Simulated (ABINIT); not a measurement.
# NaHO (R3m): G0W0 with ABINIT, start to end, part 2 of 3

Aim: the G0W0 gap of NaHO (R3m) on LDA, step by step.

ABINIT 10.8.3; LDA and many-body steps on it, plane waves. Known limits of the many-body steps: not at the basis limit; coarse k mesh.

So far. Step 2 (Ground state): The gap is direct, at Γ.

## Step 3: Bands along the symmetry lines

Level of this step: DFT, LDA, plane waves, norm-conserving pseudopotentials (ABINIT).

Levels along a band path, at the cheap level, show where the edges lie and whether the meshes to come will hold them.

Input file run.abi:

```
acell 3*1.0 Angstrom
rprim 
  1.905653384186 1.100229494321 2.540512334809
  -1.905653384186 1.100229494321 2.540512334809
  0.000000000000 -2.200458988704 2.540512334782
ntypat 3
znucl 11 1 8
natom 3
typat 1 2 3
xred 
  0.014030000000 0.014030000000 0.014030000000
  0.613306000000 0.613306000000 0.613306000000
  0.485869000000 0.485869000000 0.485869000000
pp_dirpath "pseudos"
pseudos "Na.upf, H.upf, O.upf"
ecut 38
iscf -2
irdden 1
kptopt 0
nkpt 59
kpt 
  0.00000000 0.00000000 0.00000000
  0.06250000 0.06250000 0.06250000
  0.12500000 0.12500000 0.12500000
  0.18750000 0.18750000 0.18750000
  0.25000000 0.25000000 0.25000000
  0.31250000 0.31250000 0.31250000
  0.37500000 0.37500000 0.37500000
  0.43750000 0.43750000 0.43750000
  0.50000000 0.50000000 0.50000000
  0.52603725 0.47396275 0.50000000
  0.55207450 0.44792550 0.50000000
  0.57811176 0.42188824 0.50000000
  0.60414901 0.39585099 0.50000000
  0.63018626 0.36981374 0.50000000
  0.65622351 0.34377649 0.50000000
  0.68226077 0.31773923 0.50000000
  0.70829802 0.29170198 0.50000000
  0.50000000 -0.29170198 0.29170198
  0.50000000 -0.25523923 0.25523923
  0.50000000 -0.21877649 0.21877649
  0.50000000 -0.18231374 0.18231374
  0.50000000 -0.14585099 0.14585099
  0.50000000 -0.10938824 0.10938824
  0.50000000 -0.07292550 0.07292550
  0.50000000 -0.03646275 0.03646275
  0.50000000 0.00000000 0.00000000
  0.43750000 0.00000000 0.00000000
  0.37500000 0.00000000 0.00000000
  0.31250000 0.00000000 0.00000000
  0.25000000 0.00000000 0.00000000
  0.18750000 0.00000000 0.00000000
  0.12500000 0.00000000 0.00000000
  0.06250000 0.00000000 0.00000000
  0.00000000 0.00000000 0.00000000
  0.04948137 -0.04948137 0.00000000
  0.09896275 -0.09896275 0.00000000
  0.14844412 -0.14844412 0.00000000
  0.19792550 -0.19792550 0.00000000
  0.24740687 -0.24740687 0.00000000
  0.29688824 -0.29688824 0.00000000
  0.34636962 -0.34636962 0.00000000
  0.39585099 -0.39585099 -0.00000000
  0.60414901 0.00000000 0.39585099
  0.59113038 0.00000000 0.40886962
  0.57811176 0.00000000 0.42188824
  0.56509313 0.00000000 0.43490687
  0.55207450 0.00000000 0.44792550
  0.53905588 0.00000000 0.46094412
  0.52603725 0.00000000 0.47396275
  0.51301863 0.00000000 0.48698137
  0.50000000 0.00000000 0.50000000
  0.43750000 0.00000000 0.43750000
  0.37500000 0.00000000 0.37500000
  0.31250000 0.00000000 0.31250000
  0.25000000 0.00000000 0.25000000
  0.18750000 0.00000000 0.18750000
  0.12500000 0.00000000 0.12500000
  0.06250000 0.00000000 0.06250000
  0.00000000 0.00000000 0.00000000
istwfk *1
nband 15
nbdbuf 2
tolwfr 1e-08
nstep 40
prtwf 0
prtvol 0
indata_prefix "in"
outdata_prefix "out"
tmpdata_prefix "tmp"
```

The run is started by

```bash
$ OMP_NUM_THREADS=1 mpirun -n 4 abinit run.abi > log
```

Numbers of over 12 decimals in the logs are rounded to 6 here.

What it wrote:

```text
.Version 10.8.3 of ABINIT. v10.8.2 released Aug 2026.

 Symmetries : space group R3 m (#160); Bravais hR (rhombohedral)
[... echo of the input left out ...]
== DATASET  1 ==================================================================
-   mpi_nproc: 4, omp_nthreads: 1 (-1 if OMP is not activated)

--- !DatasetInfo
iteration_state: {dtset: 1, }
dimensions: {natom: 3, nkpt: 59, mband: 15, nsppol: 1, nspinor: 1, nspden: 1, mpw: 2432, }
cutoff_energies: {ecut:  38.0, pawecutdg:  -1.0, }
electrons: {nelect:   1.60000000E+01, charge:   0.00000000E+00, occopt:   1.00000000E+00, tsmear:   1.00000000E-02, }

 Real(R)+Recip(G) space primitive vectors, cartesian coordinates (Bohr,Bohr^-1):
 R(1)=  3.6011630  2.0791324  4.8008725  G(1)=  0.1388440  0.0801616  0.0694318
 R(2)= -3.6011630  2.0791324  4.8008725  G(2)= -0.1388440  0.0801616  0.0694318
 R(3)=  0.0000000 -4.1582648  4.8008725  G(3)=  0.0000000 -0.1603233  0.0694318
 Unit cell volume ucvol=  2.1567329E+02 bohr^3
 Angles (23,13,12)=  6.90815328E+01  6.90815328E+01  6.90815328E+01 degrees

 getcut: wavevector=  0.0000  0.0000  0.0000  ngfft=  36  36  36
         ecut(hartree)=     38.000   => boxcut(ratio)=   2.04363

--- Pseudopotential description ------------------------------------------------
- Na Generated using ONCVPSP code by D. R. Hamann
- 11.00000   9.00000  180309                  znucl, zion, pspdat
12 -1012 1 -1 1968                            pspcod,pspxc,lmax,lloc,mmax
     nproj     2     2     0
  pspatm : epsatm=    9.37365322
         --- l  ekb(1:nproj) -->
             0    2.664741   -0.674314
             1   -6.796556   -2.419774
 pspatm: atomic psp has been read  and splines computed

- H Generated using ONCVPSP code by D. R. Hamann
-  1.00000   1.00000  180309                  znucl, zion, pspdat
12 -1012 1 -1 1180                            pspcod,pspxc,lmax,lloc,mmax
     nproj     2     1     0
  pspatm : epsatm=    0.35439867
         --- l  ekb(1:nproj) -->
             0   -1.665338   -0.519510
             1   -0.275071
 pspatm: atomic psp has been read  and splines computed

- O Generated using ONCVPSP code by D. R. Hamann
-  8.00000   6.00000  201201                  znucl, zion, pspdat
12 -1012 2 -1 926                             pspcod,pspxc,lmax,lloc,mmax
     nproj     2     2     1
  pspatm : epsatm=    6.27558587
         --- l  ekb(1:nproj) -->
[...]
2   -1.033686
 pspatm: atomic psp has been read  and splines computed

--------------------------------------------------------------------------------

================================================================================
 prteigrs : about to open file out_EIG
 Non-SCF case, kpt    1 (  0.00000  0.00000  0.00000), residuals and eigenvalues=
  3.09E-09  4.49E-09  6.53E-09  1.60E-09  7.65E-09  6.53E-09  2.83E-09  5.31E-09
  2.21E-09  1.75E-09  7.84E-09  3.78E-09  6.25E-09  5.25E-09  8.24E-08
[...]
6.99E-09  2.74E-09  1.19E-09  3.90E-09  2.72E-09  3.04E-09  2.00E-08
[...]
Non-SCF case, kpt   58 (  0.06250  0.00000  0.06250), residuals and eigenvalues=
[...]
Non-SCF case, kpt   59 (  0.00000  0.00000  0.00000), residuals and eigenvalues=
[...]
-1.8105E+00 -7.9962E-01 -7.9962E-01 -7.9887E-01 -6.4460E-01 -1.4598E-01
 -2.5807E-02 -2.5807E-02  8.7194E-02  4.4655E-01  4.4655E-01  4.5892E-01
[...]
--- !ResultsGS
iteration_state: {dtset: 1, }
comment   : Summary of ground state results
lattice_vectors:
- [  3.6011630,   2.0791324,   4.8008725, ]
- [ -3.6011630,   2.0791324,   4.8008725, ]
- [  0.0000000,  -4.1582648,   4.8008725, ]
lattice_lengths: [   6.35134,    6.35134,    6.35134, ]
lattice_angles: [ 69.082,  69.082,  69.082, ] # degrees, (23, 13, 12)
lattice_volume:   2.1567329E+02
convergence: {deltae:  0.000E+00, res2:  0.000E+00, residm:  9.995E-09, diffor:  0.000E+00, }
etotal    :  -6.27573948E+01
entropy   :   0.00000000E+00
fermie    :  -2.58065891E-02
cartesian_stress_tensor: null
pressure_GPa: null
xred      :
- [  1.4030E-02,   1.4030E-02,   1.4030E-02, Na]
- [  6.1331E-01,   6.1331E-01,   6.1331E-01,  H]
- [  4.8587E-01,   4.8587E-01,   4.8587E-01,  O]
cartesian_forces: null
force_length_stats: {min: null, max: null, mean: null, }

 Integrated electronic density in atomic spheres:
 ------------------------------------------------
 Atom  Sphere_radius  Integrated_density
[...]
================================================================================

 ----iterations are completed or convergence reached----

 Mean square residual over all n,k,spin=   40.089E-10; max=  99.948E-10
 reduced coordinates (array xred) for    3 atoms
[...]
0.613306000000      0.613306000000      0.613306000000
       0.485869000000      0.485869000000      0.485869000000

 cartesian coordinates (angstrom) at end:
    1     -0.000000    -8.7e-13     0.106930
    2     -0.000000    -3.803e-11     4.674334
    3      0.000000    -3.012e-11     3.703069
 length scales=  1.889726125908  1.889726125908  1.889726125908 bohr
              =  1.000000000000  1.000000000000  1.000000000000 angstroms
 prteigrs : about to open file out_EIG
 Eigenvalues (hartree) for nkpt=  59  k points:
 kpt#   1, nband= 15, wtk=  1.00000, kpt=  0.0000  0.0000  0.0000 (reduced coord)
[...]
kpt#   2, nband= 15, wtk=  1.00000, kpt=  0.0625  0.0625  0.0625 (reduced coord)
[...]
kpt#   3, nband= 15, wtk=  1.00000, kpt=  0.1250  0.1250  0.1250 (reduced coord)
[...]
kpt#  58, nband= 15, wtk=  1.00000, kpt=  0.0625  0.0000  0.0625 (reduced coord)
  -1.81050   -0.79974   -0.79967   -0.79896   -0.64390   -0.14807   -0.02891   -0.02704
   0.09484    0.42754    0.44791    0.46854    0.59884    0.62853    0.64019
 kpt#  59, nband= 15, wtk=  1.00000, kpt=  0.0000  0.0000  0.0000 (reduced coord)
  -1.81051   -0.79962   -0.79962   -0.79887   -0.64460   -0.14598   -0.02581   -0.02581
   0.08719    0.44655    0.44655    0.45892    0.59542    0.63627    0.63627

== END DATASET(S) ==============================================================
================================================================================

 -outvars: echo values of variables after computation  --------
            nband          15
             nkpt          59
          spgroup         160
 [... the other variables as echoed above ...]

 Calculation completed.
```

Run time: 7 s. Hardware: 4 MPI ranks of Intel Xeon Platinum 8488C (Sapphire Rapids), shared host; peak memory 0.3 GiB; 27 s of CPU time.

This step gave:

```
gap                        : 3.075 eV
k of the valence top       : 0, 0, 0
k of the conduction bottom : 0, 0, 0
least direct gap           : 3.075 eV
```

The gap is 3.075 eV, as in the run before at this level.

Electronic bands along the path, in eV, zero at the top of the highest filled band; v1 is the highest filled band, c1 the lowest empty one:

```
     point      v4     v3     v2     v1    c1     c2     c3     c4
         Γ  -16.84  -3.27   0.00   0.00  3.07  12.85  12.85  13.19
   halfway  -16.58  -4.30  -0.28  -0.28  5.31  10.03  13.48  13.48
         T  -16.31  -5.07  -0.53  -0.53  7.00   9.61  12.93  12.93
   halfway  -16.34  -4.91  -0.71  -0.58  7.50   9.64  11.59  13.01
        H2  -16.40  -4.54  -0.91  -0.77  8.13   9.94  10.30  12.34
jump to H0  -16.40  -4.54  -0.91  -0.77  8.13   9.94  10.30  12.34
   halfway  -16.48  -4.12  -1.18  -0.59  7.19   9.16  11.59  13.69
         L  -16.50  -4.06  -1.34  -0.10  6.18   8.92  13.59  14.61
   halfway  -16.67  -3.63  -0.89  -0.05  4.69  10.32  13.39  14.33
         Γ  -16.84  -3.27   0.00   0.00  3.07  12.85  12.85  13.19
   halfway  -16.61  -3.66  -1.21  -0.24  5.44  10.28  12.16  14.77
        S0  -16.46  -4.32  -1.04  -0.62  7.75   9.44   9.99  13.67
jump to S2  -16.46  -4.32  -1.04  -0.62  7.75   9.44   9.99  13.67
   halfway  -16.46  -4.41  -0.85  -0.66  7.88   8.96  10.01  13.59
         F  -16.46  -4.44  -0.77  -0.68  7.90   8.79  10.01  13.63
   halfway  -16.62  -3.94  -0.57  -0.41  5.40   9.87  13.28  13.28
         Γ  -16.84  -3.27   0.00   0.00  3.07  12.85  12.85  13.19
```

The electronic bands as a text plot (rows in eV, shown from -8.0 to 9.1 only; labels by their first letter):

```
    8.7 |                    +++++                   +++++
    8.0 |             +++++                        ++++++
    7.3 |          +++     ++                     +      +
    6.6 |       +++          +++                 +        +
    5.9 |      +                +++            ++
    5.2 |    ++                    +          +            +
    4.5 |   +                       +++      +              ++
    3.7 |  +                           +   ++                 +
    3.0 |++                             +++                    ++
    2.3 |
    1.6 |
    0.9 |
    0.2 |***                   ***************                ***
   -0.5 |   *******************      ***   ** *****************
   -1.2 |               *************        ********
   -2.0 |
   -2.7 |
   -3.4 |***                        ***********             *****
   -4.1 |   ***          ***********           *************
   -4.8 |      **********
   -5.5 |
   -6.2 |
   -6.9 |
   -7.6 |
         Γ         T   H|H      L        Γ        S|S F         Γ
```

## Step 4: Empty states on the mesh, 4×4×4 mesh, 33 bands

The sums over transitions need many empty states on a uniform mesh; this step solves for them.

Input file run.abi:

```
acell 3*1.0 Angstrom
rprim 
  1.905653384186 1.100229494321 2.540512334809
  -1.905653384186 1.100229494321 2.540512334809
  0.000000000000 -2.200458988704 2.540512334782
ntypat 3
znucl 11 1 8
natom 3
typat 1 2 3
xred 
  0.014030000000 0.014030000000 0.014030000000
  0.613306000000 0.613306000000 0.613306000000
  0.485869000000 0.485869000000 0.485869000000
pp_dirpath "pseudos"
pseudos "Na.upf, H.upf, O.upf"
ecut 38
ngkpt 4 4 4
nshiftk 1
shiftk 0 0 0
kptopt 1
chksymbreak 0
iscf -2
irdden 1
istwfk *1
nband 33
nbdbuf 4
tolwfr 1e-09
nstep 60
prtvol 0
indata_prefix "in"
outdata_prefix "out"
tmpdata_prefix "tmp"
```

What it wrote:

```text
.Version 10.8.3 of ABINIT. v10.8.2 released Aug 2026.

 Symmetries : space group R3 m (#160); Bravais hR (rhombohedral)
[... echo of the input left out ...]
== DATASET  1 ==================================================================
-   mpi_nproc: 4, omp_nthreads: 1 (-1 if OMP is not activated)

--- !DatasetInfo
iteration_state: {dtset: 1, }
dimensions: {natom: 3, nkpt: 13, mband: 33, nsppol: 1, nspinor: 1, nspden: 1, mpw: 2428, }
cutoff_energies: {ecut:  38.0, pawecutdg:  -1.0, }
electrons: {nelect:   1.60000000E+01, charge:   0.00000000E+00, occopt:   1.00000000E+00, tsmear:   1.00000000E-02, }

 Real(R)+Recip(G) space primitive vectors, cartesian coordinates (Bohr,Bohr^-1):
 R(1)=  3.6011630  2.0791324  4.8008725  G(1)=  0.1388440  0.0801616  0.0694318
 R(2)= -3.6011630  2.0791324  4.8008725  G(2)= -0.1388440  0.0801616  0.0694318
 R(3)=  0.0000000 -4.1582648  4.8008725  G(3)=  0.0000000 -0.1603233  0.0694318
 Unit cell volume ucvol=  2.1567329E+02 bohr^3
 Angles (23,13,12)=  6.90815328E+01  6.90815328E+01  6.90815328E+01 degrees

 getcut: wavevector=  0.0000  0.0000  0.0000  ngfft=  36  36  36
         ecut(hartree)=     38.000   => boxcut(ratio)=   2.04363

--- Pseudopotential description ------------------------------------------------
- Na Generated using ONCVPSP code by D. R. Hamann
- 11.00000   9.00000  180309                  znucl, zion, pspdat
12 -1012 1 -1 1968                            pspcod,pspxc,lmax,lloc,mmax
     nproj     2     2     0
  pspatm : epsatm=    9.37365322
         --- l  ekb(1:nproj) -->
             0    2.664741   -0.674314
             1   -6.796556   -2.419774
 pspatm: atomic psp has been read  and splines computed

- H Generated using ONCVPSP code by D. R. Hamann
-  1.00000   1.00000  180309                  znucl, zion, pspdat
12 -1012 1 -1 1180                            pspcod,pspxc,lmax,lloc,mmax
     nproj     2     1     0
  pspatm : epsatm=    0.35439867
         --- l  ekb(1:nproj) -->
             0   -1.665338   -0.519510
             1   -0.275071
 pspatm: atomic psp has been read  and splines computed

- O Generated using ONCVPSP code by D. R. Hamann
-  8.00000   6.00000  201201                  znucl, zion, pspdat
12 -1012 2 -1 926                             pspcod,pspxc,lmax,lloc,mmax
     nproj     2     2     1
  pspatm : epsatm=    6.27558587
         --- l  ekb(1:nproj) -->
[...]
2   -1.033686
 pspatm: atomic psp has been read  and splines computed

--------------------------------------------------------------------------------

================================================================================
 prteigrs : about to open file out_EIG
 Non-SCF case, kpt    1 (  0.00000  0.00000  0.00000), residuals and eigenvalues=
  7.89E-10  2.37E-10  6.99E-10  3.58E-10  2.00E-10  7.92E-10  1.38E-10  2.13E-10
  7.99E-10  1.66E-10  1.56E-10  4.71E-11  8.66E-10  2.05E-10  2.66E-10  1.31E-10
  3.45E-10  2.02E-10  2.27E-10  5.67E-10  2.40E-10  4.08E-10  8.18E-11  1.47E-10
[...]
2.30E-05
 -1.8105E+00 -7.9962E-01 -7.9962E-01 -7.9887E-01 -6.4460E-01 -1.4598E-01
 -2.5807E-02 -2.5807E-02  8.7194E-02  4.4655E-01  4.4655E-01  4.5892E-01
  5.9542E-01  6.3627E-01  6.3627E-01  7.0792E-01  7.0792E-01  8.2733E-01
  9.4200E-01  9.4200E-01  9.4787E-01  1.0656E+00  1.2688E+00  1.2688E+00
  1.2902E+00  1.3605E+00  1.4969E+00  1.5371E+00  1.5371E+00  1.7258E+00
[...]
prteigrs : prtvol=0 or 1, do not print more k-points.

--- !ResultsGS
iteration_state: {dtset: 1, }
comment   : Summary of ground state results
lattice_vectors:
- [  3.6011630,   2.0791324,   4.8008725, ]
- [ -3.6011630,   2.0791324,   4.8008725, ]
- [  0.0000000,  -4.1582648,   4.8008725, ]
lattice_lengths: [   6.35134,    6.35134,    6.35134, ]
lattice_angles: [ 69.082,  69.082,  69.082, ] # degrees, (23, 13, 12)
lattice_volume:   2.1567329E+02
convergence: {deltae:  0.000E+00, res2:  0.000E+00, residm:  9.948E-10, diffor:  0.000E+00, }
etotal    :  -6.27573948E+01
entropy   :   0.00000000E+00
fermie    :  -2.58065891E-02
cartesian_stress_tensor: null
pressure_GPa: null
xred      :
- [  1.4030E-02,   1.4030E-02,   1.4030E-02, Na]
- [  6.1331E-01,   6.1331E-01,   6.1331E-01,  H]
- [  4.8587E-01,   4.8587E-01,   4.8587E-01,  O]
cartesian_forces: null
force_length_stats: {min: null, max: null, mean: null, }

 Integrated electronic density in atomic spheres:
 ------------------------------------------------
 Atom  Sphere_radius  Integrated_density
[...]
================================================================================

 ----iterations are completed or convergence reached----

 Mean square residual over all n,k,spin=   34.989E-11; max=  99.485E-11
 reduced coordinates (array xred) for    3 atoms
[...]
0.613306000000      0.613306000000      0.613306000000
       0.485869000000      0.485869000000      0.485869000000

 cartesian coordinates (angstrom) at end:
    1     -0.000000    -8.7e-13     0.106930
    2     -0.000000    -3.803e-11     4.674334
    3      0.000000    -3.012e-11     3.703069
 length scales=  1.889726125908  1.889726125908  1.889726125908 bohr
              =  1.000000000000  1.000000000000  1.000000000000 angstroms
 prteigrs : about to open file out_EIG
 Eigenvalues (hartree) for nkpt=  13  k points:
 kpt#   1, nband= 33, wtk=  0.01563, kpt=  0.0000  0.0000  0.0000 (reduced coord)
[...]
0.70792    0.82733    0.94200    0.94200    0.94787    1.06558    1.26880    1.26880
   1.29021    1.36053    1.49689    1.53709    1.53709    1.72584    1.72584    1.74789
   1.74790
 prteigrs : prtvol=0 or 1, do not print more k-points.

== END DATASET(S) ==============================================================
================================================================================

 -outvars: echo values of variables after computation  --------
            nband          33
             nkpt          13
          spgroup         160
 [... the other variables as echoed above ...]

 Calculation completed.
```

It took 5.4 s on 4 MPI ranks; peak memory 0.29 GiB; 21 s of CPU time.

This step gave:

```
gap                                                           : 3.075 eV
k of the valence top                                          : 0, 0, 0
k of the conduction bottom                                    : 0, 0, 0
least direct gap                                              : 3.075 eV
k points computed                                             : 13
lowest point of the top converged band, above the valence top : 39.31 eV
```

On this mesh the gap is 3.075 eV.

(Part 2 of 3 ends here.)

[Paths, hosts, dates, memory and timing lines, banners, echoed tables and standing remarks are left out of the program output.]

[Logs are printed without paths, hosts, clocks, repeated set-up lines and the standing remarks that a program may print on its own settings, such as how far it seeks lower states.]

[Runs of the session that timed out or met a known fault of the program may be left out.]

[Hosts, paths, dates, database ids (printed as entryN), source tags and the programs' standing remarks are cut or masked in the printed files.]

[G0W0 gaps are taken among the corrected bands and points alone; a level outside them can change the order at an edge.]

[Where the unnamed code stands beside ABINIT at settings called matched, ABINIT's density can come from a denser mesh and the files from another edition; pairs whose starting gaps differed by over 0.03 eV were left out, so agreement reads better than it is.]
